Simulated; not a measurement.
**Formation energy and levels of the antisite Sr_Al in SrAl2S4 (Cccm)**

Aim: at which Fermi levels does Sr_Al in SrAl2S4 (Cccm) change its charge? The model is a cell of 56 host atoms with 1 Al taken out and 1 Sr put in.

Method: place-levels on PBEsol runs: charge-transition levels and formation energies with image-charge correction and potential alignment at the atomic sites.

Report form: the programs' logs are mostly left out.

### Step 1. Set-up

The cell holds 56 atoms: 9 Sr, 15 Al and 32 S. Cell: a = 14.695 Å, b = 11.978 Å, c = 11.937 Å, α = 75.8°, β = 52.2°, γ = 52.0°. It derives from SrAl2S4 (space group Cccm). Nearest the centre at fractional (0.619, 0.381, 0.620): Sr12 at 0.00 Å, S31 at 2.25 Å, S54 at 2.27 Å, S48 at 2.27 Å, S28 at 2.29 Å, Al14 at 2.95 Å, Al15 at 2.98 Å, S26 at 3.71 Å.

Screening for the image-charge correction: ε∞ = (5.15, 4.65, 4.64), ε0 = (9.32, 8.46, 7.92), from a response run on this crystal (DFPT, PBEsol) at that run's own cell.

The cell's shortest repeat is 11.8 Å.

### Step 2. The runs of each charge state

A transition level is the Fermi level at which two charge states cost the same, so each charge needs its own total energy, at its own relaxed structure.

Each atom starts 0.05 Å or so off its site in a random direction: a symmetric start keeps its symmetry, and would miss off-centre moves and Jahn–Teller distortions. Forces are taken at one point at (¼, ¼, ¼). The cell holds 1 electron more than the neutral one, with a uniform background that keeps it neutral on the whole.

The sampling was tested on the host first: at the k-points planned (1x1x1 shifted 0.25 0.25 0.25) its energy lies 0.001 eV an atom from the dense-mesh value, under the bound of 0.02 eV set for this test; that bounds the host's error, not the defect's.

One of the inputs; charge, spin and start change from state to state.

The input, qm1.relax/input.yaml:

```yaml
crystal:
  lattice:
    - [0.0, 10.36681709, 10.41477452]
    - [5.91708563, 0.0, 10.41477452]
    - [5.91708563, 10.36681709, 0.0]
  atoms:
    - { symbol: Sr, position: [0.375, 0.875, 0.125] }
    - { symbol: Sr, position: [0.375, 0.875, 0.625] }
    - { symbol: Sr, position: [0.875, 0.375, 0.125] }
    - { symbol: Sr, position: [0.875, 0.375, 0.625] }
[... 1 atom line left out ...]
    - { symbol: Sr, position: [0.125, 0.625, 0.875] }
    - { symbol: Sr, position: [0.625, 0.125, 0.375] }
    - { symbol: Sr, position: [0.625, 0.125, 0.875] }
[... 3 atom lines left out ...]
    - { symbol: Sr, position: [0.61860939, 0.38139061, 0.61981368] }
[... 1 atom line left out ...]
    - { symbol: Al, position: [0.38139061, 0.61860939, 0.88018632] }
    - { symbol: Al, position: [0.88139061, 0.11860939, 0.38018632] }
[... 10 atom lines left out ...]
    - { symbol: S, position: [0.32363615, 0.67636385, 0.59106717] }
[... 1 atom line left out ...]
    - { symbol: S, position: [0.82363615, 0.17636385, 0.59106717] }
[... 1 atom line left out ...]
    - { symbol: S, position: [0.17636385, 0.82363615, 0.90893283] }
    - { symbol: S, position: [0.67636385, 0.32363615, 0.40893283] }
    - { symbol: S, position: [0.67636385, 0.32363615, 0.90893283] }
[... 10 atom lines left out ...]
    - { symbol: S, position: [0.91743096, 0.41743096, 0.33256904] }
[... 1 atom line left out ...]
    - { symbol: S, position: [0.08256904, 0.08256904, 0.16743096] }
[... 2 atom lines left out ...]
    - { symbol: S, position: [0.58256904, 0.58256904, 0.66743096] }
[... 3 atom lines left out ...]
    - { symbol: S, position: [0.58256904, 0.08256904, 0.66743096] }
[... 1 atom line left out ...]
    - { symbol: S, position: [0.41743096, 0.41743096, 0.83256904] }
    - { symbol: S, position: [0.91743096, 0.91743096, 0.33256904] }
    - { symbol: S, position: [0.91743096, 0.91743096, 0.83256904] }
  host:
    repeats: [1, 1, 1]
    atoms:
      - { symbol: Sr, position: [0.375, 0.875, 0.125] }
      - { symbol: Sr, position: [0.375, 0.875, 0.625] }
      # ... 54 more atoms of the perfect host
total_charge: -1
basis:
  ecutwfc: 420
  xc_grid: 2
hamiltonian:
  xc: pbesol
kpoints:
  mp_grid: { grid: [1, 1, 1], shift: [0.25, 0.25, 0.25] }
scf:
  occupations: { method: fixed }
  max_iter: 60
output:
  forces: true
  charged_corrections:
    epsilon: [5.15, 4.65, 4.64]
    static_epsilon: [9.32, 8.46, 7.92]
    defect_position: [0.618609, 0.381391, 0.619814]
relax:
  f_tol: 0.02
  max_steps: 80
  random_displacement: { amplitude: 0.05, seed: 6391 }
checkpoint:
  write: "../qm1.relax.run"
  compress: false
  write_wavefunctions: true
  write_every: 100000
```

Run with:

```
dft run input.yaml --threads 4 --pin off --max-ram 7536MiB --backend cpu --events-out ev --progress --plain --runs-dir out
```

Defect states can disperse in a cell of this size, so the energy is taken again at a 2×2×2 shifted mesh, on the relaxed structure.

The run of this state that the levels use, under PBEsol:

The input, qm1.point/input.yaml:

```yaml
crystal:
  checkpoint: "../qm1.relax.run"
  host: checkpoint
total_charge: -1
basis:
  ecutwfc: 420
  xc_grid: 2
hamiltonian:
  xc: pbesol
kpoints:
  mp_grid: { grid: [2, 2, 2], shift: [0.5, 0.5, 0.5] }
scf:
  occupations: { method: fermi_dirac, width: 0.01 }
  max_iter: 60
output:
  forces: true
  eigenvalues: true
  charged_corrections:
    epsilon: [5.15, 4.65, 4.64]
    static_epsilon: [9.32, 8.46, 7.92]
    defect_position: [0.618609, 0.381391, 0.619814]
  eigenstates: { localisation: true }
  populations: true
  band_densities: [{ bands: [v1, v1] }, { bands: [c1, c1] }]
  write_density: true
  write_potential: true
  volumetric_format: npy
checkpoint:
  read: "../qm1.relax.run"
  write: "../qm1.point.run"
  compress: false
  write_wavefunctions: false
  write_every: 100000
```

Relaxations under PBEsol at one point at (¼, ¼, ¼); times on 4 threads of Arm Neoverse V2, shared host:

```tsv
charge	moment (μB)	occupations	outcome	steps	largest displacement against the far atoms (Å)	time
−1	0	fixed	converged	9	0.64	78 s
0	1	fixed	converged	10	0.78	3.7 min
```

Single points under PBEsol at a 2×2×2 shifted mesh; times on 4 threads of Arm Neoverse V2, shared host:

```tsv
charge	moment (μB)	occupations	outcome	time
−1	0	fermi-dirac	converged	70 s
0	1	fermi-dirac	converged	3 min
```

Distances (Å) from Sr12 to the nearest atoms after relaxation with PBEsol:

```tsv
charge	moment (μB)	1.	2.	3.	4.	5.	6.
−1	0	S 2.62	S 2.73	S 2.74	S 2.91	S 3.06	Al 3.08
0	1	S 2.66	S 2.69	S 2.81	S 2.91	S 3.04	Al 3.17
```

### Step 3. Placing the levels, PBEsol

A charged cell interacts with its images and the background, and its potential has another zero than the host's. place-levels removes the first by a point-charge model, screened by the static dielectric constant since the ions have relaxed around the charge, and the second by comparing potentials at atoms far from the defect.

The host is a run of the defect-free crystal in the same cutoffs, grids and k-points, so that basis and sampling errors cancel in part in the differences. Its band edges come from a run of the primitive cell that searches the zone for them. The host is run in a cell of 28 atoms on a matching mesh. Chemical potentials are energies per atom of Al (fcc) and Sr (fcc), run with the same functional and cutoff.

The input, levels.point.yaml:

```yaml
host:
  run: host.point.run
  levels_from: { run: edges.point.run }
states: [qm1.point.run, q0_M1.point.run]
geometry_from:
  qm1.point.run: qm1.relax.run
  q0_M1.point.run: q0_M1.relax.run
  host.point.run: host.relax.run
chemical_potentials:
  Al:
    energy: -524.553864
    dataset: <sha256 of the dataset>
  Sr:
    energy: -3492.215259
    dataset: "<sha256 of the dataset>"
epsilon: [5.15, 4.65, 4.64]
static_epsilon: [9.32, 8.46, 7.92]
vertical:
  - { from: qm1.point.run, to: qm1.point_neutral.run }
```

Run with:

```
dft place-levels levels.point.yaml -- --threads 4 --pin off --max-ram 7536MiB
```

It took 0.19 s on 4 threads of Arm Neoverse V2, shared host.

Levels between the charges placed, in eV above the valence top:

```tsv
	gap (eV)	(0/−1)
PBEsol	3.80	0.72
```

Corrections by state:

```tsv
charge	moment (μB)	image terms and alignment (eV)	band filling (eV)	ε used	over the lowest of its charge, as the program ranks them, band filling apart (eV)
0	1.0	0.000	-	-	0.000
−1	0.0	0.068	-	principal values (7.92, 8.46, 9.32)	0.000
```

The charged structures listed were also run neutral, and place-levels reads from each pair, by the potential or the spins, how wide the charge is by which they differ; that can be the carrier of either run.

```tsv
charge	rms radius (Å)	spread where it is widest against the cell (Å)	wide from (Å)	reading
−1	4.4	3.43	1.60	wide
```

The neutral runs of these pairs need not share the spin of the lowest neutral state, and very wide values only mean spread over the cell.

From the program's caveats on the states, each cut to its opening words:

- charge 0 (1 μB): its displacements don't fall off away from the defect: farther atoms stand 0.038 Å off the host's places
- charge −1: it parts from the run at its places by a charge that spreads by about 3.4 Å along one vector (1.6 Å or more is wide), by its potential at epsilon [5.15, 4.65, [...]
- charge −1: its displacements don't fall off away from the defect: farther atoms stand 0.035 Å off the host's places

Chemical potentials of the elements' reference phases, run alike. Formation energy by charge state (elemental references; gap 3.80 eV):

```tsv
charge	at valence top (eV)	at conduction bottom (eV)	correction included (eV)
0	1.35	1.35	0.00
−1	2.07	-1.73	0.07
```

Fermi level (eV), lowest formation energy (eV) and a bar from the least value:
```
     0.00       1.35 ##############################
     0.35       1.35 ##############################
     0.69       1.35 ##############################
     1.04       1.03 ###########################
     1.38       0.69 ########################
     1.73       0.34 ####################
     2.07      -0.01 #################
     2.42      -0.35 #############
     2.76      -0.70 ##########
     3.11      -1.04 #######
     3.45      -1.39 ###
     3.80      -1.73
```

### Step 4. Effect of the sampling

The relaxations' own energies give the levels at their sampling, for comparison.

The input, levels.relax_mesh.yaml:

```yaml
host:
  run: host.relax.run
  levels_from: { run: edges.relax.run }
states: [qm1.relax.run, q0_M1.relax.run]
chemical_potentials:
  Al:
    energy: -524.553864
    dataset: <sha256 of the dataset>
  Sr:
    energy: -3492.215259
    dataset: "<sha256 of the dataset>"
```

Run with:

```
dft place-levels levels.relax_mesh.yaml -- --threads 4 --pin off --max-ram 7536MiB
```

Elapsed: 0.09 s, on 4 threads.

Levels between neighbouring charges, in eV above the valence top:

```tsv
	gap (eV)	(0/−1)
one point at (¼, ¼, ¼)	3.80	0.71
a 2×2×2 shifted mesh	3.80	0.72
```

Going from one point at (¼, ¼, ¼) to a 2×2×2 shifted mesh moves the levels that carry no band-filling term by up to 0.01 eV and formation energies against the elements by up to 0.01 eV.

### Step 5. A changed set-up

In this try the input is made faulty on purpose, to show what that does.

Another version of the file is tried.

levels.try0.yaml is levels.point.yaml with these lines changed:

```diff
-  Al:
-    energy: -524.553864
-    dataset: <sha256 of the dataset>
-  Sr:
-    energy: -3492.215259
-    dataset: "<sha256 of the dataset>"
+  Al: -524.553864
+  Sr: -3492.215259
```

Run with:

```
dft place-levels levels.try0.yaml -- --threads 4 --pin off --max-ram 7536MiB
```

The change: chemical potentials as bare numbers.

The command refused this file.

### Step 6. What came out

| Item | Value |
| --- | --- |
| gap of the host | 3.80 eV (PBEsol) |
| level (0/minus 1) | 0.72 eV above the valence top |
| lowest of the charges placed, just above the valence top (0.02 eV) | 0 |
| lowest of the charges placed, just below the conduction bottom (0.02 eV) | −1 |
| lowest formation energy at mid-gap of the charges run, elemental references | 0.17 eV |

What this shows: Of the charges placed (−1 and 0), the lowest changes at 0.72 eV (0/−1) above the valence top, in a gap of 3.80 eV. Charges above 0 and below −1 were not placed, so these runs say nothing of levels that involve them. States placed: 0 at 1 μB; −1 at 0 μB. Other spin states or structures, where not listed, weren't placed. Going from one point at (¼, ¼, ¼) to a 2×2×2 shifted mesh moves the levels that carry no band-filling term by up to 0.01 eV and formation energies against the elements by up to 0.01 eV. Limits: PBEsol makes the gap too small and tends to spread out bound carriers.

[Logs are printed without paths, hosts, clocks, repeated set-up lines and the standing remarks that a program may print on its own settings, such as how far it seeks lower states.]

[Hosts, paths, dates, database ids (printed as entryN), source tags and the programs' standing remarks are cut or masked in the printed files.]

[Where a table of states has a column of steps, it counts the stored structures, which are thinned; the runs took as many ionic steps or more.]

[A defect's name tells the site on which it was built; relaxed atoms can leave that site.]

[For some hosts the program warned that the k-mesh of the response run may be too coarse for force constants and the static dielectric constant; such warnings are not shown here.]
